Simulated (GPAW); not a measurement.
# Core-hole calculation of the P K edge in BaP2Ru2 (I4/mmm), part 2 of 3

What does one-electron theory with a core hole give for the P K edge of BaP2Ru2 (I4/mmm)?

GPAW 26.7.0; X-ray absorption from dipole matrix elements to empty bands, plane-wave PAW LDA.

So far. Step 2 (The field without a hole): The mesh shows no gap, so the system is treated as a metal and the core electron is put at the Fermi level (neutral cell).

## Step 4: Spectrum with XCH, P atom 4

The holes are 5.7 Å apart. In GPAW the data set carries the hole's charge, so charge=0 means a charged cell and charge=-1 a neutral one. The excited electron is kept in the cell, where it fills the lowest empty states and screens the hole. After the field has converged, empty bands are computed with the density fixed and the dipole matrix elements are summed.

The absorber has 4 Ru at 2.31 Å (4-fold, site symmetry 4mm).

The input, xas.py:

```python
import numpy as np
from ase import Atoms
from ase.parallel import parprint, paropen
from gpaw import GPAW, PW, FermiDirac, Mixer, MixerDif, setup_paths
from gpaw.test import gen
setup_paths.insert(0, '.')
gen('P', name='fch1s', xcname='LDA', corehole=(1, 0, 1), write_xml=True)
from gpaw.mpi import world
world.barrier()

atoms = Atoms('Ba2Ru4P4',
    cell=[[4.03674294, -4.03674294, 0],
     [4.03674294, 4.03674294, 0],
     [-2.01837147, 2.01837147, 6.15464723]],
    scaled_positions=[[0, 0, 0],
     [0.5, 0.5, 0],
     [0.5, 0.25, 0.5],
     [0, 0.75, 0.5],
     [0, 0.25, 0.5],
     [0.5, 0.75, 0.5],
     [0.34176861, 0, 0.68353722],
     [0.84176861, 0.5, 0.68353722],
     [0.65823139, 0, 0.31646278],
     [0.15823139, 0.5, 0.31646278]],
    pbc=True)
atoms.calc = calc = GPAW(legacy_gpaw=True, mode=PW(430, force_complex_dtype=True), xc='LDA', setups={6: 'fch1s'},
    kpts={'size': (4, 3, 4), 'gamma': True}, occupations=FermiDirac(0.1),
    charge=-1, mixer=Mixer(0.1, 5, 50), maxiter=150,
    convergence={'density': 0.0001, 'eigenstates': 1e-6}, txt='scf.txt')
energy = atoms.get_potential_energy() + calc.get_reference_energy()
ef = calc.get_fermi_level()
out = dict(energy=energy, fermi=ef, forces=atoms.get_forces().tolist())
parprint(f'all-electron energy {energy:.4f} eV, Fermi level {ef:.4f} eV')
ev = np.array([[calc.get_eigenvalues(k, s) for k in range(len(calc.get_ibz_k_points()))] for s in range(calc.get_number_of_spins())])
out['homo'], out['lumo'], out['counts'] = ev[ev < ef].max(), ev[ev > ef].min(), sorted(set((ev < ef).sum((0, 2)).tolist()))
out['filled'] = (ev[:, 0] < ef).sum(1).tolist()

from ase.units import Ha
from gpaw.xas import dipole_matrix_elements
nb = int(calc.get_number_of_electrons() / 2) + 142
top, nb = nb, nb + 8 + nb // 12
nscf = calc.fixed_density(kpts={'size': (5, 4, 5), 'gamma': True}, nbands=nb,
    convergence={'bands': top, 'eigenstates': 5e-3}, maxiter=60, txt='nscf.txt')
cell = atoms.cell.array
ops = [cell.T @ U.T @ np.linalg.inv(cell.T) for U in nscf.wfs.kd.symmetry.op_scc]
E = np.arange(-6, 34, 0.1)
fwhm = np.interp(E, [4, 25], [0.9, 3.5])
Y, X, zero, highest = 0, 0, 1e9, 1e9
for spin in range(nscf.get_number_of_spins()):
    wfs = nscf.wfs
    mine = wfs.bd.get_slice()  # this rank's bands
    A = dipole_matrix_elements(wfs.setups[6])
    eps = np.zeros((wfs.kd.nibzkpts, nb))
    d = np.zeros((3, A.shape[1], wfs.kd.nibzkpts, nb), complex)
    for kpt in wfs.kpt_u:
        if kpt.s == spin and 6 in kpt.P_ani:
            eps[kpt.k, mine] = kpt.eps_n * Ha
            d[:, :, kpt.k, mine] = (kpt.weight * wfs.nspins / 2) ** 0.5 * np.inner(A, kpt.P_ani[6])
    world.sum(eps)
    world.sum(d)
    T = np.einsum('amkn,bmkn->abkn', d, d.conj()).real
    T = sum(np.einsum('ai,ijkn,bj->abkn', R, T, R) for R in ops) / len(ops)
    empty = eps > ef
    zero, highest = min(zero, eps[empty].min()), min(highest, eps[:, top - 1].min())
    lines = [(eps, T, empty)] if spin == 0 else lines + [(eps, T, empty)]
for eps, T, empty in lines:
    f = np.einsum('aakn->akn', T).reshape(3, -1)
    x = eps.ravel() - zero
    w = np.interp(x, E, fwhm) / 2.35482
    g = np.exp(-0.5 * ((E[:, None] - x) / w) ** 2) / (w * (2 * np.pi) ** 0.5)
    Y = Y + (f * empty.ravel()) @ g.T
    X = X + (f * ~empty.ravel()) @ g.T
out.update(E=E.round(2).tolist(), xas=Y.tolist(), xes=X.tolist(), zero=zero, valid=highest - zero, nk=len(eps), nb=nb)
for i in range(0, len(E), 10):
    parprint(f'{E[i]:7.2f}', *(f'{v:10.3e}' for v in Y[:, i]))
import json
with paropen('out.json', 'w') as f:
    json.dump(out, f)
```

Launch:

```bash
$ OMP_NUM_THREADS=1 mpirun -n 4 gpaw python xas.py
```

Numbers of over 12 decimals in the logs are rounded to 6 here.

Log:

```text
Input parameters:
  charge: -1
  convergence: {density: 0.0001,
                eigenstates: 1e-06}
  kpts: {gamma: True,
         size: (4, 3, 4)}
  maxiter: 150
  mixer: {backend: pulay,
          beta: 0.1,
          method: separate,
          nmaxold: 5,
          weight: 50}
  mode: {ecut: 430.0,
         force_complex_dtype: True,
         name: pw}
  occupations: {fixmagmom: False,
                name: fermi-dirac,
                width: 0.1}
  setups: {6: fch1s}

Initialize ...

[... PAW data sets ...]

Reference energy: -969642.069007  # eV

Spin-paired calculation

[... convergence settings ...]
Symmetries present (total): 4
  [... symmetry matrices ...]

48 k-points: 4 x 3 x 4 Monkhorst-Pack grid + [1/8,0.000000,1/8]
14 k-points in the irreducible part of the Brillouin zone
       k-points in crystal coordinates                weights
   0:     0.00000000    0.00000000    0.00000000          1/48
   1:     0.00000000    0.00000000    0.25000000          2/48
   2:     0.00000000    0.00000000    0.50000000          1/48
   3:     0.00000000    0.33333333    0.00000000          2/48
   4:     0.00000000    0.33333333    0.25000000          4/48
   5:     0.00000000    0.33333333    0.50000000          2/48
   6:     0.25000000    0.00000000    0.00000000          4/48
   7:     0.25000000    0.00000000    0.50000000          4/48
   8:     0.25000000    0.33333333    0.00000000          8/48
   9:     0.25000000    0.33333333    0.50000000          8/48
          ...
  13:     0.50000000    0.33333333    0.50000000          4/48

Wave functions: Plane wave expansion
  Cutoff energy: 430.000 eV
  Number of coefficients (min, max): 4044, 4081
  Pulay-stress correction: 0.000000 eV/Ang^3 (de/decut=0.000000)
  Using FFTW library
  Wavefunction extrapolation:
    Improved wavefunction reuse through dual PAW basis

Occupation numbers: Fermi-Dirac:
  width: 0.1000  # eV

Eigensolver
   Davidson(niter=2)

Densities:
  Coarse grid: 35*28*35 grid
  Fine grid: 70*56*70 grid
  Total Charge: 0.000000

Density mixing:
  Method: separate
  Backend: pulay
  Linear mixing parameter: 0.1
  old densities: 5
  Width of damping distribution: 1.1
  Damping of long wavelength oscillations: 50

[... Hamiltonian set-up ...]
Number of atoms: 10
Number of atomic orbitals: 78
Number of bands in calculation: 67
Number of valence electrons: 105
Bands to converge: occupied

... initialized

Initializing position-dependent things.

Density initialized from atomic densities
Creating initial wave functions:
  67 bands from LCAO basis set

                Ru
        P Ru      P Ru
             Ru
               P

            P
        Ba        Ba

Atomic positions and initial magnetic moments

Positions:
   0 Ba     0.000000    0.000000    0.000000    ( 0.0000,  0.0000,  0.0000)
   1 Ba     4.036743    0.000000    0.000000    ( 0.0000,  0.0000,  0.0000)
   2 Ru     2.018371    0.000000    3.077324    ( 0.0000,  0.0000,  0.0000)
   3 Ru     2.018371    4.036743    3.077324    ( 0.0000,  0.0000,  0.0000)
   4 Ru     0.000000    2.018371    3.077324    ( 0.0000,  0.0000,  0.0000)
   5 Ru     4.036743    2.018371    3.077324    ( 0.0000,  0.0000,  0.0000)
   6 P     -0.000000    0.000000    4.206930    ( 0.0000,  0.0000,  0.0000)
   7 P      4.036743   -0.000000    4.206930    ( 0.0000,  0.0000,  0.0000)
   8 P      2.018371   -2.018371    1.947717    ( 0.0000,  0.0000,  0.0000)
   9 P      2.018371    2.018371    1.947717    ( 0.0000,  0.0000,  0.0000)

Unit cell:
           periodic     x           y           z      points  spacing
  1. axis:    yes    4.036743   -4.036743    0.000000    35     0.1480
  2. axis:    yes    4.036743    4.036743    0.000000    28     0.2039
  3. axis:    yes   -2.018371    2.018371    6.154647    35     0.1758

  Lengths:   5.708817   5.708817   6.784344
  Angles:   90.000000 114.880973  90.000000

Effective grid spacing dv^(1/3) = 0.1802

iter:   1   -98.863345
iter:   2   -96.266234   -0.53  -1.18
iter:   3   -93.179319   -0.58  -1.26
iter:   4   -92.738089   -1.96  -1.51
iter:   5   -92.572730   -1.71  -1.54
iter:   6   -92.362630   -2.03  -1.75
iter:   7   -92.374141   -2.57  -2.06
iter:   8   -92.347341c  -3.18  -2.34
iter:   9   -92.345437c  -3.65  -2.72
iter:  10   -92.345155c  -4.54  -2.83
iter:  11   -92.345024c  -5.09  -3.01
iter:  12   -92.344415c  -4.83  -3.21
iter:  13   -92.344409c  -5.69  -3.55
iter:  14   -92.344444c  -6.22c -3.67
iter:  15   -92.344381c  -6.30c -3.77
iter:  16   -92.344413c  -6.84c -3.89
iter:  17   -92.344454c  -6.71c -4.06c

Converged after 17 iterations.

Dipole moment: (-0.057431, 0.057431, 0.069969) |e|*Ang

Energy contributions relative to reference atoms: (reference = -969642.069007)

Kinetic:        +36.089440
Potential:      -42.258824
External:        +0.000000
XC:             -84.468608
Entropy (-ST):   -0.123241
Local:           -1.644840
SIC:             +0.000000
--------------------------
Free energy:    -92.406075
Extrapolated:   -92.344454

Showing only first 2 kpts
 Kpt  Band  Eigenvalues  Occupancy
  0    50      8.83446    1.99865
  0    51      8.90682    1.99721
  0    52      9.23576    1.92782
  0    53      9.26398    1.90541

  1    50      8.54047    1.99993
  1    51      8.85862    1.99828
  1    52      9.40929    1.64975
[...]
Fermi level: 9.56427

No gap
No difference between direct/indirect transitions

Forces in eV/Ang:
  0 Ba    0.00000    0.00000   -0.01829
  1 Ba    0.00000   -0.00000   -0.04822
  2 Ru   -0.13703    0.03932    0.10823
  3 Ru    0.13703   -0.03932    0.10823
  4 Ru    0.03932   -0.13703    0.10823
  5 Ru   -0.03932    0.13703    0.10823
  6 P     0.00000   -0.00000   -0.03170
  7 P     0.00000   -0.00000    0.17804
  8 P     0.00000    0.00000   -0.31035
  9 P     0.00000   -0.00000   -0.19837
Scalar-relativistic atomic LDA calculation for P (Phosphorus, Z=15)
Core hole in 1s state (1s occupation: 1.0)
450 radial gridpoints.
|------------------------------------------------|
|------------------------------------------------|
[... the atom generator's iteration count ...]

Energy contributions:
-------------------------
Kinetic:     +261.768075
XC:           -17.966184
Potential:   -505.274962
-------------------------
Total:       -261.473071

state      eigenvalue         ekin         rmax
-----------------------------------------------
1s^1.0 :   -82.316117   109.824186        0.067
2s^2.0 :    -7.841975    17.549438        0.402
2p^6.0 :    -6.203561    17.373857        0.327
3s^2.0 :    -0.984498     2.880452        1.418
3p^3.0 :    -0.625684     2.280322        1.541
-----------------------------------------------
(units: Bohr and Hartree)

Generating PAW setup
Kinetic energy of the core from tauc = 249.749155
Cutoffs:
rc(s)=1.800
rc(p)=1.800
rc(d)=1.800
rc(vbar)=1.620
rc(comp)=1.800
rc(nct)=1.800

Kinetic energy of the core states: 249.166204
Charge: 1.0
Core electrons: 9.0
Valence electrons: 5.0
Pseudo-core charge: 0.082129
Shape function alpha=3.086
Pseudo-electron charge 5.474914
state    eigenvalue         norm
--------------------------------
3s(2) :    -0.984498     1.193424
*s    :     0.015502
3p(3) :    -0.625684     1.001979
*p    :     0.374316
*d    :     0.000000
--------------------------------

Diagonalizing with gridspacing h=0.050

state   all-electron     PAW
-------------------------------
3s:      -0.984498    -0.984928
3p:      -0.625684    -0.626173
*d:                   -0.152187
*f:                   -0.017358
-------------------------------
<dir> UserWarning: Initial realspace grid (28,28,35) inconsistent with symmetries.
  warnings.warn(
<dir> UserWarning: Using symmetrized grid: (35,28,35).

  warnings.warn('Using symmetrized grid: ({},{},{}).\n'.format(*N_c))
<dir> UserWarning: Initial realspace grid (28,28,35) inconsistent with symmetries.
  warnings.warn(
<dir> UserWarning: Using symmetrized grid: (35,28,35).

  warnings.warn('Using symmetrized grid: ({},{},{}).\n'.format(*N_c))
<dir> UserWarning: Initial realspace grid (28,28,35) inconsistent with symmetries.
  warnings.warn(
<dir> UserWarning: Using symmetrized grid: (35,28,35).

  warnings.warn('Using symmetrized grid: ({},{},{}).\n'.format(*N_c))
<dir> UserWarning: Initial realspace grid (28,28,35) inconsistent with symmetries.
  warnings.warn(
<dir> UserWarning: Using symmetrized grid: (35,28,35).

  warnings.warn('Using symmetrized grid: ({},{},{}).\n'.format(*N_c))
all-electron energy -969734.4135 eV, Fermi level 9.5643 eV
[...]
31.00  3.308e-06  3.308e-06  3.384e-06
  32.00  3.601e-06  3.601e-06  3.631e-06
  33.00  3.918e-06  3.918e-06  3.841e-06
```

The job ended after 82 s (4 MPI ranks of AMD EPYC 9R14 (Zen 4), shared host; peak memory 0.47 GiB).

The P K spectrum, P atom 4, excited-electron core hole (neutral cell) (energy from the lowest empty level; intensity scaled to a mean of 1 over the first 20 eV; polarised curves are means over the symmetry-equivalent atoms):

```tsv
E (eV)	isotropic	ε ⊥ c	ε ∥ c
-2.0	0.00	0.00	0.00
-1.0	0.00	0.00	0.00
0.0	0.36	0.35	0.39
1.0	1.91	2.17	1.38
2.0	1.06	0.94	1.31
3.0	1.45	1.51	1.34
4.0	1.84	2.06	1.39
5.0	1.17	1.36	0.78
6.0	0.67	0.59	0.82
7.0	0.93	0.85	1.08
8.0	1.07	1.12	0.98
9.0	1.07	1.22	0.79
10.0	0.96	1.02	0.84
11.0	0.69	0.62	0.82
12.0	0.75	0.68	0.87
13.0	0.82	0.81	0.82
14.0	0.80	0.83	0.74
15.0	0.82	0.86	0.75
16.0	0.91	0.94	0.86
17.0	0.93	0.96	0.88
18.0	0.84	0.87	0.79
19.0	0.73	0.72	0.75
20.0	0.67	0.63	0.74
21.0	0.65	0.61	0.72
22.0	0.64	0.60	0.72
23.0	0.63	0.58	0.72
24.0	0.63	0.58	0.72
25.0	0.65	0.62	0.71
26.0	0.67	0.67	0.67
27.0	0.69	0.73	0.62
28.0	0.71	0.77	0.60
29.0	0.74	0.78	0.65
30.0	0.78	0.79	0.75
31.0	0.83	0.82	0.84
32.0	0.90	0.89	0.90
```

Main maxima below 24 eV (height): 1.2 eV (2.02), 2.9 eV (1.46), 4.2 eV (1.91), 8.2 eV (1.08) and 16.7 eV (0.94). A K edge sees empty p states on the absorber.

The total-energy difference is 2147.07 eV. One term is added: -15.84 eV, since the hole is spin-paired here and a spin-polarised one costs that much less in the free atom (computed apart). The photon energy is then 2131.23 eV. The functional leaves an error in such absolute values: in the free atom LDA prices this hole 8.5 eV below PBE (computed apart), and PBE is itself good to a few eV.

## Step 5: Spectrum with HCH, P atom 4

The holes are 5.7 Å apart. The data set carries half a charge, which charge=0 leaves uncompensated but for the background. Half a hole is Slater's transition state, a compromise that weakens the attraction. After the field has converged, empty bands are computed with the density fixed and the dipole matrix elements are summed.

Changed against the first core-hole run: core hole from full to half.

Changes to xas.py since step 4:

```diff
@@ -6,3 +6,3 @@
 setup_paths.insert(0, '.')
-gen('P', name='fch1s', xcname='LDA', corehole=(1, 0, 1), write_xml=True)
+gen('P', name='hch1s', xcname='LDA', corehole=(1, 0, 0.5), write_xml=True)
 from gpaw.mpi import world
@@ -25,5 +25,5 @@
     pbc=True)
-atoms.calc = calc = GPAW(legacy_gpaw=True, mode=PW(430, force_complex_dtype=True), xc='LDA', setups={6: 'fch1s'},
+atoms.calc = calc = GPAW(legacy_gpaw=True, mode=PW(430, force_complex_dtype=True), xc='LDA', setups={6: 'hch1s'},
     kpts={'size': (4, 3, 4), 'gamma': True}, occupations=FermiDirac(0.1),
-    charge=-1, mixer=Mixer(0.1, 5, 50), maxiter=150,
+    charge=0, mixer=Mixer(0.1, 5, 50), maxiter=150,
     convergence={'density': 0.0001, 'eigenstates': 1e-6}, txt='scf.txt')
```

Log:

```text
Input parameters:
  convergence: {density: 0.0001,
                eigenstates: 1e-06}
  kpts: {gamma: True,
         size: (4, 3, 4)}
  maxiter: 150
  mixer: {backend: pulay,
          beta: 0.1,
          method: separate,
          nmaxold: 5,
          weight: 50}
  mode: {ecut: 430.0,
         force_complex_dtype: True,
         name: pw}
  occupations: {fixmagmom: False,
                name: fermi-dirac,
[...]
warnings.warn('Using symmetrized grid: ({},{},{}).\n'.format(*N_c))
<dir> UserWarning: Using symmetrized grid: (35,28,35).

  warnings.warn('Using symmetrized grid: ({},{},{}).\n'.format(*N_c))
<dir> UserWarning: Using symmetrized grid: (35,28,35).

  warnings.warn('Using symmetrized grid: ({},{},{}).\n'.format(*N_c))
all-electron energy -970831.8609 eV, Fermi level 9.2741 eV
[...]
32.00  3.512e-06  3.512e-06  3.570e-06
  33.00  3.862e-06  3.862e-06  3.812e-06
[key lines of the parts left out:]
Converged after 16 iterations.
Dipole moment: (-0.016167, 0.016167, 0.012955) |e|*Ang
Free energy:    -90.513573
Fermi level: 9.27407
```

Wall time 80 s (4 MPI ranks); peak memory 0.47 GiB; 5.3 min of CPU time.

```tsv
E (eV)	first run	this run
-2.0	0.00	0.00
-1.0	0.00	0.00
0.0	0.36	0.28
1.0	1.91	1.04
2.0	1.06	1.42
3.0	1.45	1.20
4.0	1.84	1.34
5.0	1.17	1.81
6.0	0.67	0.80
7.0	0.93	0.83
8.0	1.07	1.04
9.0	1.07	1.13
10.0	0.96	1.13
11.0	0.69	0.83
12.0	0.75	0.72
13.0	0.82	0.81
14.0	0.80	0.83
15.0	0.82	0.82
16.0	0.91	0.88
17.0	0.93	0.96
18.0	0.84	0.93
19.0	0.73	0.82
20.0	0.67	0.73
21.0	0.65	0.68
22.0	0.64	0.66
23.0	0.63	0.64
24.0	0.63	0.62
25.0	0.65	0.63
26.0	0.67	0.64
27.0	0.69	0.66
28.0	0.71	0.68
29.0	0.74	0.70
30.0	0.78	0.73
31.0	0.83	0.76
32.0	0.90	0.81
```

Against the first run the r.m.s. difference is 23 %. A shift of +0.4 eV leaves 9 %. Another feature, at 4.8 eV (1.88), becomes the highest below 16 eV; the one at 1.2 eV (2.02) is now at 1.6 eV (1.69).

## Step 6: Reference energy of the cell

The cell and mesh change for the next run, so it gets a reference energy of its own.

The input, scf.py:

```python
import numpy as np
from ase import Atoms
from ase.parallel import parprint, paropen
from gpaw import GPAW, PW, FermiDirac, Mixer, MixerDif, setup_paths
from gpaw.test import gen
setup_paths.insert(0, '.')
gen('P', name='nch1s', xcname='LDA', corehole=(1, 0, 0), write_xml=True)
from gpaw.mpi import world
world.barrier()

atoms = Atoms('BaRu2P2',
    cell=[[0, -4.03674294, 0],
     [-4.03674294, 0, 0],
     [2.01837147, -2.01837147, -6.15464723]],
    scaled_positions=[[0, 0, 0],
     [0.25, 0.25, 0.5],
     [0.75, 0.75, 0.5],
     [0.34176861, 0.65823139, 0.31646278],
     [0.65823139, 0.34176861, 0.68353722]],
    pbc=True)
atoms.calc = calc = GPAW(legacy_gpaw=True, mode=PW(430, force_complex_dtype=True), xc='LDA', setups={3: 'nch1s'},
    kpts={'size': (5, 5, 5), 'gamma': True}, occupations=FermiDirac(0.1),
    charge=0, mixer=Mixer(0.1, 5, 50), maxiter=150,
    convergence={'density': 0.0001, 'eigenstates': 1e-6}, txt='scf.txt')
energy = atoms.get_potential_energy() + calc.get_reference_energy()
ef = calc.get_fermi_level()
out = dict(energy=energy, fermi=ef, forces=atoms.get_forces().tolist())
parprint(f'all-electron energy {energy:.4f} eV, Fermi level {ef:.4f} eV')
ev = np.array([[calc.get_eigenvalues(k, s) for k in range(len(calc.get_ibz_k_points()))] for s in range(calc.get_number_of_spins())])
out['homo'], out['lumo'], out['counts'] = ev[ev < ef].max(), ev[ev > ef].min(), sorted(set((ev < ef).sum((0, 2)).tolist()))
out['filled'] = (ev[:, 0] < ef).sum(1).tolist()
import json
with paropen('out.json', 'w') as f:
    json.dump(out, f)
```

Launch:

```bash
$ OMP_NUM_THREADS=1 mpirun -n 4 gpaw python scf.py
```

Log:

```text
Input parameters:
  convergence: {density: 0.0001,
                eigenstates: 1e-06}
  kpts: {gamma: True,
         size: (5, 5, 5)}
  maxiter: 150
  mixer: {backend: pulay,
          beta: 0.1,
          method: separate,
          nmaxold: 5,
          weight: 50}
  mode: {ecut: 430.0,
         force_complex_dtype: True,
         name: pw}
  occupations: {fixmagmom: False,
                name: fermi-dirac,
[...]
warnings.warn(
<dir> UserWarning: Using symmetrized grid: (35,35,35).

  warnings.warn('Using symmetrized grid: ({},{},{}).\n'.format(*N_c))
<dir> UserWarning: Using symmetrized grid: (35,35,35).

  warnings.warn('Using symmetrized grid: ({},{},{}).\n'.format(*N_c))
<dir> UserWarning: Using symmetrized grid: (35,35,35).

  warnings.warn('Using symmetrized grid: ({},{},{}).\n'.format(*N_c))
all-electron energy -485940.7135 eV, Fermi level 9.2592 eV
[key lines of the parts left out:]
Converged after 15 iterations.
Dipole moment: (0.000000, -0.000000, -0.000000) |e|*Ang
Free energy:    -40.928734
Fermi level: 9.25917
```

Elapsed: 14 s, on 4 MPI ranks; peak memory 0.25 GiB.

[end of part 2 of 3]

[Banner, clock and machine lines of the logs are left out without a mark of their own.]

[Logs are printed without paths, hosts, clocks, repeated set-up lines and the standing remarks that a program may print on its own settings, such as how far it seeks lower states.]

[Hosts, paths, dates, database ids (printed as entryN), source tags and the programs' standing remarks are cut or masked in the printed files.]

[Lists of maxima count a maximum above −3 eV only where it reaches 4 % of the highest in the window and stands out from its surroundings by 2 % of it (1.5 % where it reaches 55 %); shoulders and weaker maxima are passed over, and of the rest the first, up to two pre-edge ones and the few strongest are named.]
